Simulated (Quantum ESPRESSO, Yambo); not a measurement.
# Excitons of TePb (Fm-3m): kernels and approximations, part 2 of 2

Aim: the absorption spectrum of TePb (Fm-3m) with electron-hole interaction, and what each part of the kernel does.

Quantum ESPRESSO 7.5 and Yambo 5.3.0; PBE and many-body steps on it, plane waves. Known limits of the many-body steps: not at the basis limit; model gap, bands may invert with spin-orbit coupling; mesh may overstate the screening; no spin-orbit coupling; coarse k mesh; bindings not settled in the k mesh.

So far. Step 17 (Empty states on the mesh, 10×10×10 mesh, 38 bands): On this mesh the gap is 0.738 eV. Step 19 (k mesh (10×10×10)): The lowest state lies at 0.837 eV, 0.031 eV under the direct gap.

### Step 20. Triplet (no exchange term)

Input file bse13.in:

```
optics
bss
bse
em1s
dipoles
rim_cut
RandQpts= 1000000
RandGvec= 1 RL
Chimod= "HARTREE"
BSKmod= "SEX"
BSEmod= "resonant"
BSSmod= "d"
BSENGexx= 1 RL
BSENGBlk= 4 Ry
% BSEQptR
 1 | 1 |
%
% BSEBands
 22 | 25 |
%
% BEnRange
 0 | 3 | eV
%
% BDmRange
 0.1 | 0.1 | eV
%
BEnSteps= 61
% BLongDir
 1 | 0 | 0 |
%
% BndsRnXs
 14 | 38 |
%
NGsBlkXs= 4 Ry
% LongDrXs
 1 | 1 | 1 |
%
% KfnQP_E
 0.13 | 1.0 | 1.0 |
%
WRbsWF
FFTGvecs= 40 Ry
```

Started as:

```
> OMP_NUM_THREADS=1 mpirun -n 8 yambo -F bse13.in -J bse13,bse12_W -C bse13 > bse13.log
```

The lowest triplet lies at 0.835 eV; without spin-orbit coupling triplets are dark, so no spectrum is read.

The program warns that the window of bands cuts a degenerate level, which breaks the symmetry of states and spectrum.

### Step 21. Spectrum in a wider window

Input file bse14.in:

```
optics
bss
bse
em1s
dipoles
rim_cut
RandQpts= 1000000
RandGvec= 1 RL
Chimod= "HARTREE"
BSKmod= "SEX"
BSEmod= "resonant"
BSSmod= "h"
BSENGexx= 20 Ry
BSENGBlk= 4 Ry
% BSEQptR
 1 | 1 |
%
% BSEBands
 21 | 30 |
%
% BEnRange
 0 | 6 | eV
%
% BDmRange
 0.1 | 0.1 | eV
%
BEnSteps= 121
% BLongDir
 1 | 0 | 0 |
%
% BndsRnXs
 14 | 38 |
%
NGsBlkXs= 4 Ry
% LongDrXs
 1 | 1 | 1 |
%
% KfnQP_E
 0.13 | 1.0 | 1.0 |
%
BSHayTrs= -0.02
FFTGvecs= 40 Ry
```

Started as:

```
> OMP_NUM_THREADS=1 mpirun -n 8 yambo -F bse14.in -J bse14,bse12_W -C bse14 > bse14.log
```

This step gave:

```yaml
transitions_in_the_window: 21000
direct_gap_of_the_transition_levels: 0.8678 eV
```

Field along x; broadening 0.1 eV; transition window only. Limits: finite bands, cutoff and mesh; mesh may overstate the screening; no spin-orbit coupling; exciton not shown settled in the k mesh. The ε₂ by photon energy; read off at these points:

| photon energy (eV) | BSE | no electron-hole interaction |
| --- | --- | --- |
| 0.00 | 0.749 | 0.611 |
| 0.20 | 0.951 | 0.758 |
| 0.40 | 1.26 | 0.976 |
| 0.60 | 1.82 | 1.34 |
| 0.80 | 3.45 | 2.33 |
| 1.00 | 4.40 | 3.02 |
| 1.20 | 9.46 | 5.43 |
| 1.40 | 31.6 | 18.0 |
| 1.60 | 41.5 | 22.2 |
| 1.80 | 87.4 | 53.2 |
| 2.00 | 98.7 | 62.3 |
| 2.15 | 57.7 | 90.5 |
| 2.20 | 47.0 | 81.8 |
| 2.40 | 25.7 | 42.8 |
| 2.60 | 16.9 | 27.1 |
| 2.80 | 13.6 | 22.1 |
| 3.00 | 9.57 | 16.1 |
| 3.20 | 8.50 | 13.0 |
| 3.40 | 5.65 | 10.3 |
| 3.60 | 3.97 | 5.90 |
| 3.80 | 4.10 | 6.21 |
| 4.00 | 3.37 | 5.83 |
| 4.20 | 2.15 | 3.16 |
| 4.40 | 1.99 | 2.42 |
| 4.60 | 2.32 | 3.22 |
| 4.80 | 1.69 | 2.62 |
| 5.00 | 1.68 | 2.16 |
| 5.20 | 1.76 | 2.14 |
| 5.40 | 2.48 | 2.80 |
| 5.60 | 2.81 | 2.96 |
| 5.80 | 3.82 | 3.15 |
| 6.00 | 4.06 | 4.11 |

The program warns that the window of bands cuts a degenerate level, which breaks the symmetry of states and spectrum.

### Step 22. The runs together

| run | mesh | transitions | broadening (eV) | direct gap (eV) | lowest state (eV) | binding (eV) | mesh cell's term (eV) | tallest peak (eV) | height |
| --- | --- | --- | --- | --- | --- | --- | --- | --- | --- |
| excitons | 4×4×4 | 1152 | 0.1 | 0.868 | 0.833 | 0.035 | 0.066 | 1.35 | 111 |
| triplet (no exchange term) | 4×4×4 | 1152 | 0.1 | 0.868 | 0.806 | 0.062 | 0.066 | - | - |
| k mesh (6×6×6) | 6×6×6 | 3240 | 0.1 | 0.868 | 0.822 | 0.045 | 0.060 | 1.95 | 110 |
| triplet (no exchange term) | 6×6×6 | 3240 | 0.1 | 0.868 | 0.814 | 0.054 | 0.060 | - | - |
| k mesh (8×8×8) | 8×8×8 | 3072 | 0.1 | 0.868 | 0.831 | 0.037 | 0.046 | 1.85 | 105 |
| triplet (no exchange term) | 8×8×8 | 3072 | 0.1 | 0.868 | 0.827 | 0.041 | 0.046 | - | - |
| k mesh (10×10×10) | 10×10×10 | 4000 | 0.1 | 0.868 | 0.837 | 0.031 | 0.038 | 2.00 | 96.0 |
| triplet (no exchange term) | 10×10×10 | 4000 | 0.1 | 0.868 | 0.835 | 0.033 | 0.038 | - | - |
| spectrum in a wider window | 10×10×10 | 21000 | 0.1 | 0.868 | - | - | - | 2.00 | 98.7 |

### Step 23. Summary of results

| Quantity | Value |
| --- | --- |
| excitons | lowest state 0.833 eV (not settled in the k mesh) |
| triplet (no exchange term) | lowest state 0.806 eV (not settled in the k mesh) |
| k mesh (6×6×6) | lowest state 0.822 eV (not settled in the k mesh) |
| triplet (no exchange term) | lowest state 0.814 eV (not settled in the k mesh) |
| k mesh (8×8×8) | lowest state 0.831 eV (not settled in the k mesh) |
| triplet (no exchange term) | lowest state 0.827 eV (not settled in the k mesh) |
| k mesh (10×10×10) | lowest state 0.837 eV (not settled in the k mesh) |
| triplet (no exchange term) | lowest state 0.835 eV (not settled in the k mesh) |
| spectrum in a wider window | tallest peak 2.0 eV |

On the 4×4×4 mesh the lowest exciton lies at 0.833 eV, 0.035 eV below the direct gap; one cell of the mesh carries a screened Coulomb term of 0.07 eV, so this binding is not shown settled. Triplet (no exchange term), against «excitons (4×4×4)»: the lowest state moves by −0.027 eV (keys changed: BSENGexx). Triplets are dark. k mesh (6×6×6), against «excitons (4×4×4)»: the lowest state moves by −0.010 eV (keys changed: BSEBands, the mesh and the band window). Triplet (no exchange term), against «k mesh (6×6×6)»: the lowest state moves by −0.008 eV (keys changed: BSENGexx). Triplets are dark. k mesh (8×8×8), against «k mesh (6×6×6)»: the lowest state moves by +0.008 eV (keys changed: BSEBands, the mesh and the band window). Triplet (no exchange term), against «k mesh (8×8×8)»: the lowest state stays within 0.01 eV (keys changed: BSENGexx). Triplets are dark. k mesh (10×10×10), against «k mesh (8×8×8)»: the lowest state stays within 0.01 eV (keys changed: BSEBands, the mesh and the band window). Triplet (no exchange term), against «k mesh (10×10×10)»: the lowest state stays within 0.01 eV (keys changed: BSENGexx). Triplets are dark. Spectrum in a wider window, against «k mesh (10×10×10)»: the tallest peak stays (keys changed: BSEBands, BSSmod, BSHayTrs, BEnRange, BEnSteps and the band window). A rigid shift treats all transitions alike. In the G0W0 table the openings from the upper filled bands to the empty bands at the same k run from +0.13 to +0.52 eV (median +0.42), where the shift is +0.13 eV, so peaks stand off by such differences. Lines within a few meV of each other can be one level split by numerical noise, or distinct levels. Screening is static and electronic alone, and only transitions inside the band window count. Where an edge is built on 6p states of lead, bismuth or thallium, scalar-relativistic gaps usually stand too wide, by a few tenths to over one eV. The RPA ε∞ on this mesh reaches over 25; with a narrow direct gap a coarse mesh can overstate it, and the correction is then too small. The many-body steps are scalar-relativistic: spin-orbit coupling is not in them.

[Paths, hosts, dates, memory and timing lines, banners, echoed tables and standing remarks are left out of the program output.]

[Logs are printed without paths, hosts, clocks, repeated set-up lines and the standing remarks that a program may print on its own settings, such as how far it seeks lower states.]

[Runs of the session that timed out or met a known fault of the program may be left out.]

[Hosts, paths, dates, database ids (printed as entryN), source tags and the programs' standing remarks are cut or masked in the printed files.]
